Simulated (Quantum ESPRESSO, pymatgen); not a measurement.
# HfMo2: is the PBEsol cell converged?, part 2 of 2

The experiment: a structure determination of HfMo2 (Metallofizika (Akad. Nauk Ukraiskoi SSR, Inst. Metallofiziki) 46 84 1973; from the Crystallography Open Database) gives coordinates of symmetry Fd-3m and, in the standard setting, a = 7.5500 Å; the temperature isn't stated. Of 3 other database entries left by a screen for date, conditions and known doubts (one for each paper, copies merged, outliers from papers on other subjects dropped), 2 agree within 0.3 % on the edges; their volumes differ by -0.2 to +1.1 %. The edges are given to two decimals, so volume errors under about 0.2 % aren't resolved. The calculations give a static lattice, without the thermal and zero-point expansion that the measured cell holds, so a cell somewhat smaller than measured can be the better one. Before PBEsol is judged against this, how far do numerical settings move its result?

Plane-wave DFT relaxations.

So far. Step 4 (PBEsol, k-mesh 6×6×6): PBEsol, k-mesh 6×6×6: volume error -2.5 %, against -2.5 % for PBEsol; the edges move by 0.00 % at most. Step 5 (PBEsol, cutoff 408 eV): PBEsol, cutoff 408 eV: volume error -3.1 %, against -2.5 % for PBEsol; the edges move by 0.18 % at most.

### Step 6. PBEsol, k-mesh 10×10×10

Level of this step: DFT, PBEsol, plane waves, GBRV 1.5 ultrasoft potentials, scalar-relativistic, no spin, cell and ions relaxed at zero pressure, no thermal or zero-point expansion (Quantum ESPRESSO).

This run takes the base input with another k-mesh, to see whether the cell has converged in Brillouin-zone sampling.

File pw.in:

```
&control
  calculation = 'vc-relax'
  pseudo_dir = './'
  outdir = './tmp'
  disk_io = 'none'
  tstress = .true.
  tprnfor = .true.
  forc_conv_thr = 3.89e-04
  etot_conv_thr = 1.0e-4
  nstep = 60
/
&system
  ibrav = 0
  nat = 6
  ntyp = 2
  ecutwfc = 40
  ecutrho = 240
  occupations = 'smearing'
  smearing = 'fd'
  degauss = 0.00367
/
&electrons
  conv_thr = 3.0e-08
  mixing_beta = 0.4
  electron_maxstep = 120
/
&ions
/
&cell
  press_conv_thr = 0.15
/
ATOMIC_SPECIES
  Hf 178.490 hf_pbesol_v1.uspp.F.UPF
  Mo 95.950 mo_pbesol_v1.uspp.F.UPF
CELL_PARAMETERS angstrom
  0.00000000 3.77500000 3.77500000
  3.77500000 0.00000000 3.77500000
  3.77500000 3.77500000 0.00000000
ATOMIC_POSITIONS crystal
  Hf 0.00000000 0.00000000 0.00000000
  Hf 0.25000000 0.25000000 0.25000000
  Mo 0.62500000 0.62500000 0.62500000
  Mo 0.12500000 0.62500000 0.62500000
  Mo 0.62500000 0.62500000 0.12500000
  Mo 0.62500000 0.12500000 0.62500000
K_POINTS automatic
  10 10 10 0 0 0
```

Started as:

```sh
$ OMP_NUM_THREADS=1 mpirun -n 4 pw.x -nk 4 -in pw.in > pw.x.log
```

The log of the run:

```text
[banner, memory and clock lines left out]
Program PWSCF v.7.5 starts

          URL

     Message from routine setup:
     using ibrav=0 with symmetry is DISCOURAGED, use correct ibrav instead

     G-vector sticks info

     bravais-lattice index     =            0
     lattice parameter (alat)  =      10.0886  a.u.
     unit-cell volume          =     726.0683 (a.u.)^3
     number of atoms/cell      =            6
[...]
Computing stress (Cartesian axis) and pressure

     negative rho (up, down):  2.211E-01 0.000E+00
          total   stress  (Ry/bohr**3)                   (kbar)     P=        0.13
[...]
-0.00000000   0.00000089  -0.00000000           -0.00        0.13       -0.00
  -0.00000000  -0.00000000   0.00000089           -0.00       -0.00        0.13

     Message from routine punch:
     Nothing written, as per user request (disk_io='none')

     [... timings left out ...]
[key lines of the parts left out:]
!    total energy              =    -874.49917281 Ry
the Fermi energy is    18.5413 ev
convergence has been achieved in  17 iterations
```

Elapsed: 5.5 min, on 4 MPI ranks of Arm Neoverse V1, shared host; peak memory 0.85 GiB.

Conventional cell: a = 7.4880 Å (-0.82 %); volume 17.494 Å³ an atom.

PBEsol, k-mesh 10×10×10: volume error -2.4 %, against -2.5 % for PBEsol; the edges move by 0.03 % at most.

### Step 7. PBEsol (QE, PseudoDojo)

Quantum ESPRESSO runs PBEsol again with another set of potentials, PseudoDojo 0.4.1 norm-conserving, and a cutoff of 1143 eV that wasn't tested.

pw.in: that of step 6 with these lines changed.

```diff
@@ -15,4 +15,4 @@
   ntyp = 2
-  ecutwfc = 40
-  ecutrho = 240
+  ecutwfc = 84
+  ecutrho = 336
   occupations = 'smearing'
@@ -32,4 +32,4 @@
 ATOMIC_SPECIES
-  Hf 178.490 hf_pbesol_v1.uspp.F.UPF
-  Mo 95.950 mo_pbesol_v1.uspp.F.UPF
+  Hf 178.490 Hf.upf
+  Mo 95.950 Mo.upf
 CELL_PARAMETERS angstrom
@@ -46,2 +46,2 @@
 K_POINTS automatic
-  10 10 10 0 0 0
+  8 8 8 0 0 0
```

The log of the run:

```text
[banner, memory and clock lines left out]
Program PWSCF v.7.5 starts

          URL

     Message from routine setup:
     using ibrav=0 with symmetry is DISCOURAGED, use correct ibrav instead

     G-vector sticks info

     bravais-lattice index     =            0
     lattice parameter (alat)  =      10.0886  a.u.
     unit-cell volume          =     726.0683 (a.u.)^3
     number of atoms/cell      =            6
[...]
Total force =     0.000000     Total SCF correction =     0.000000

     Computing stress (Cartesian axis) and pressure

          total   stress  (Ry/bohr**3)                   (kbar)     P=       -0.06
[...]
0.00000000  -0.00000042   0.00000000            0.00       -0.06        0.00
  -0.00000000   0.00000000  -0.00000042           -0.00        0.00       -0.06

     Message from routine punch:
     Nothing written, as per user request (disk_io='none')

     [... timings left out ...]
[key lines of the parts left out:]
!    total energy              =    -787.80737478 Ry
the Fermi energy is    18.3854 ev
convergence has been achieved in  16 iterations
```

The job ended after 5.9 min (4 MPI ranks; peak memory 0.72 GiB).

Conventional cell: a = 7.4963 Å (-0.71 %); volume 17.552 Å³ an atom.

PBEsol (QE, PseudoDojo): volume error -2.1 %, against -2.5 % for PBEsol; the edges move by 0.14 % at most.

### Step 8. PBEsol, cutoff 160 eV

The next run changes the settings shown in the input.

pw.in: that of step 7 with these lines changed.

```diff
@@ -9,3 +9,3 @@
   etot_conv_thr = 1.0e-4
-  nstep = 60
+  nstep = 30
 /
@@ -15,4 +15,4 @@
   ntyp = 2
-  ecutwfc = 84
-  ecutrho = 336
+  ecutwfc = 11.8
+  ecutrho = 70.8
   occupations = 'smearing'
@@ -32,4 +32,4 @@
 ATOMIC_SPECIES
-  Hf 178.490 Hf.upf
-  Mo 95.950 Mo.upf
+  Hf 178.490 hf_pbesol_v1.uspp.F.UPF
+  Mo 95.950 mo_pbesol_v1.uspp.F.UPF
 CELL_PARAMETERS angstrom
```

The log of the run:

```text
[banner, memory and clock lines left out]
Program PWSCF v.7.5 starts

          URL

     Message from routine setup:
     using ibrav=0 with symmetry is DISCOURAGED, use correct ibrav instead

     G-vector sticks info

     bravais-lattice index     =            0
     lattice parameter (alat)  =      10.0886  a.u.
     unit-cell volume          =     726.0683 (a.u.)^3
     number of atoms/cell      =            6
     number of atomic types    =            2
     number of electrons       =        80.00
     number of Kohn-Sham states=           48
     kinetic-energy cutoff     =      11.8000  Ry
     charge density cutoff     =      70.8000  Ry
     scf convergence threshold =      3.0E-08
     mixing beta               =       0.4000
     number of iterations used =            8  plain     mixing
     energy convergence thresh.=      1.0E-04
     force convergence thresh. =      3.9E-04
     press convergence thresh. =      1.5E-01
     Exchange-correlation= SLA  PW   PSX  PSC
                           (   1   4  10   8   0   0   0)
     nstep                     =           30

     celldm(1)=  10.088598  celldm(2)=   0.000000  celldm(3)=   0.000000
     celldm(4)=   0.000000  celldm(5)=   0.000000  celldm(6)=   0.000000

     crystal axes: (cart. coord. in units of alat)
               a(1) = (   0.000000   0.707107   0.707107 )
               a(2) = (   0.707107   0.000000   0.707107 )
               a(3) = (   0.707107   0.707107   0.000000 )

     reciprocal axes: (cart. coord. in units 2 pi/alat)
               b(1) = ( -0.707107  0.707107  0.707107 )
               b(2) = (  0.707107 -0.707107  0.707107 )
               b(3) = (  0.707107  0.707107 -0.707107 )

     PseudoPot. # 1 for Hf read from file:
     ./hf_pbesol_v1.uspp.F.UPF
     Pseudo is Ultrasoft + core correction, Zval = 12.0
     Generated by new atomic code, or converted to UPF format
     Using radial grid of  921 points,  8 beta functions with:
                l(1) =   0
                l(2) =   0
                l(3) =   0
[...]
Q(r) pseudized with  6 coefficients,  rinner =    1.200   1.200   1.200
                                                       1.200   1.200   1.200
                                                       1.200

     PseudoPot. # 2 for Mo read from file:
     ./mo_pbesol_v1.uspp.F.UPF
     Pseudo is Ultrasoft + core correction, Zval = 14.0
     Generated by new atomic code, or converted to UPF format
     Using radial grid of  889 points,  6 beta functions with:
[...]
Q(r) pseudized with  6 coefficients,  rinner =    1.000   1.000   1.000
                                                       1.000   1.000

     atomic species   valence    mass     pseudopotential
[...]
1.000   1.000

     atomic species   valence    mass     pseudopotential
     Hf               12.00   178.49000     Hf( 1.00)
     Mo               14.00    95.95000     Mo( 1.00)

     48 Sym. Ops., with inversion, found (24 have fractional translation)

   Cartesian axes

     site n.     atom                  positions (alat units)
         1        Hf     tau(   1) = (   0.0000000   0.0000000  -0.0000000  )
         2        Hf     tau(   2) = (   0.3150374   0.3150374   0.3150374  )
[...]
5        Mo     tau(   5) = (   0.4725560   0.4725560   0.7875934  )
         6        Mo     tau(   6) = (   0.4725560   0.7875934   0.4725560  )

     number of k points=    29  Fermi-Dirac smearing, width (Ry)=  0.0037
     [... k-point list left out ...]

     Dense  grid:     5065 G-vectors     FFT dimensions: (  32,  32,  32)

     Smooth grid:     2741 G-vectors     FFT dimensions: (  20,  20,  20)

     Check: negative core charge=   -0.001550

     Initial potential from superposition of free atoms

     starting charge      75.9961, renormalised to      80.0000

[...]
Starting wfcs are   78 randomized atomic wfcs

     per-process dynamical memory:    34.5 Mb

     Self-consistent Calculation

[...]
total energy              =    -869.86411603 Ry
[...]
iteration # 12     ecut=    11.80 Ry     beta= 0.40
     Davidson diagonalization with overlap
     ethr =  7.44E-12,  avg # of iterations =  2.8

[...]
total energy              =    -869.86411604 Ry
     estimated scf accuracy    <          3.8E-10 Ry

     iteration # 13     ecut=    11.80 Ry     beta= 0.40
     Davidson diagonalization with overlap
     ethr =  4.72E-13,  avg # of iterations =  3.4

[...]
End of self-consistent calculation
     [... eigenvalues left out ...]
     the Fermi energy is    27.2186 ev

!    total energy              =    -869.86411604 Ry
     estimated scf accuracy    <          2.0E-10 Ry
     smearing contrib. (-TS)   =      -0.00185132 Ry
     internal energy E=F+TS    =    -869.86226472 Ry

     The total energy is F=E-TS. E is the sum of the following terms:
     one-electron contribution =     -36.54557599 Ry
     hartree contribution      =      83.92688023 Ry
     xc contribution           =    -228.39163158 Ry
     ewald contribution        =    -688.85193737 Ry

     convergence has been achieved in  13 iterations

     negative rho (up, down):  2.008E-01 0.000E+00

     Forces acting on atoms (cartesian axes, Ry/au):

[...]
atom    5 type  2   force =    -0.00000000    0.00000000   -0.00000000
     atom    6 type  2   force =     0.00000000   -0.00000000    0.00000000

     Total force =     0.000000     Total SCF correction =     0.000000

     Computing stress (Cartesian axis) and pressure

     negative rho (up, down):  2.008E-01 0.000E+00
          total   stress  (Ry/bohr**3)                   (kbar)     P=    -2897.08
[...]
-0.00000000  -0.01969396  -0.00000000           -0.00    -2897.08       -0.00
   0.00000000  -0.00000000  -0.01969396            0.00       -0.00    -2897.08

     Message from routine punch:
     Nothing written, as per user request (disk_io='none')

     [... timings left out ...]
```

Wall time 31 s (4 MPI ranks); peak memory 0.27 GiB.

The run finished. A setting was moved off its sound value on purpose, so it serves as a test and not as the result.

The fault put into the input: cutoff far too low (ecut = 160).

Cell at the end: a = 6.728 Å, against 7.486 Å for PBEsol. The last line of defence is the pressure on a fresh basis, -290 GPa where zero was asked.

An incomplete basis adds a spurious (Pulay) stress, which drives the cell away from its true size. The cure is the recommended cutoff or more.

### Step 9. Side by side

```tsv
run	Δa (%)	ΔV (%)	wall time
PBEsol	-0.85	-2.5	4 min
PBEsol, cutoff 735 eV	-0.80	-2.4	4.9 min
PBEsol, k-mesh 6×6×6	-0.86	-2.5	2.2 min
PBEsol, cutoff 408 eV	-1.03	-3.1	2.1 min
PBEsol, k-mesh 10×10×10	-0.82	-2.4	5.5 min
PBEsol (QE, PseudoDojo)	-0.71	-2.1	5.9 min
```

Quantum ESPRESSO times are on 4 MPI ranks of Arm Neoverse V1, shared host.

### Step 10. Summary of results

```
measured volume                  : 17.932 Å³ an atom
PBEsol, base settings            : 17.478 Å³ an atom (-2.5 %)
range over the runs of the table : -3.1 to -2.1 %
```

In words: Among the runs of the table, settings and potentials move the PBEsol volume by 0.5 points at most (PBEsol, cutoff 408 eV) and single edges by 0.18 %, against a volume error of -2.5 % in the base run. A denser mesh and a higher cutoff move no edge by more than 0.06 %. With other potentials the volume differs by +0.4 points (PBEsol (QE, PseudoDojo)); their own cutoffs and meshes weren't tested, so this compares set-ups and not programs. Thermal and zero-point motion add to the measured volume, from a few tenths of a percent in stiff or open networks to a few percent in soft salts, soft metals and crystals of the lightest elements. A static lattice lacks it, so the fair target lies below the measured volume, by an amount that wasn't calculated. The other entries differ from the reference by up to 1.1 % in volume. No run shown here has spin-orbit coupling, which can matter for elements this heavy. The series held 8 more runs that this account leaves out, of which 1 used unsound settings on purpose. Their results may lie outside the ranges given here.

[Logs are printed without paths, hosts, clocks, repeated set-up lines and the standing remarks that a program may print on its own settings, such as how far it seeks lower states.]

[Hosts, paths, dates, database ids (printed as entryN), source tags and the programs' standing remarks are cut or masked in the printed files.]

[Quantum ESPRESSO's closing line is left out.]
